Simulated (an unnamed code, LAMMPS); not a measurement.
# Settings and their price: liquid K(I,Br) at 1000 K (70 atoms)

Density of this cell: 2.45 g/cm³. The cell holds 70 atoms: 35 K, 28 I and 7 Br. Cell: a = 15.490 Å, b = 15.490 Å, c = 15.490 Å, α = 90.0°, β = 90.0°, γ = 90.0°. 70 atoms (35 K, 28 I, 7 Br) placed at random at 2.45 g/cm³, melted at 1800 K for 10 ps at fixed volume with the Lennard-Jones and Coulomb ion parameters for SPC/E (Joung and Cheatham, J. Phys. Chem. B 112, 9020 (2008)), full charges. Snapshot at the end of a hold of 20 ps at 1000 K and fixed volume.

Geometry: as in the input.

Reference run: Kohn-Sham DFT, PBE, PAW (set soft_2, large core), plane waves (unnamed code), cutoff 420 eV, Γ point, fixed occupations.

```
r.m.s. force component                           : 0.2334 eV/Å
pressure                                         : 0.2232 GPa
gap (highest filled to lowest empty level) : 2.359 eV
SCF cycles                                       : 10
time                                             : 31 s on 8 threads of Arm Neoverse V2, shared host
```

Variants, in no order:
A. functional RPBE
B. cutoff 350 eV
C. support functions low
D. k-mesh 2×2×2

**Question.** Rank the variants by how far their forces lie from the reference's, least first.

C, B, D, A.

| variant | Δ force, r.m.s. (meV/Å) | share of r.m.s. force (%) |
| --- | --- | --- |
| C. support functions low | 0.123 | 0.0528 |
| B. cutoff 350 eV | 0.256 | 0.110 |
| D. k-mesh 2×2×2 | 0.687 | 0.295 |
| A. functional RPBE | 40.3 | 17.3 |

[Logs are printed without paths, hosts, clocks, repeated set-up lines and the standing remarks that a program may print on its own settings, such as how far it seeks lower states.]

[Hosts, paths, dates, database ids (printed as entryN), source tags and the programs' standing remarks are cut or masked in the printed files.]
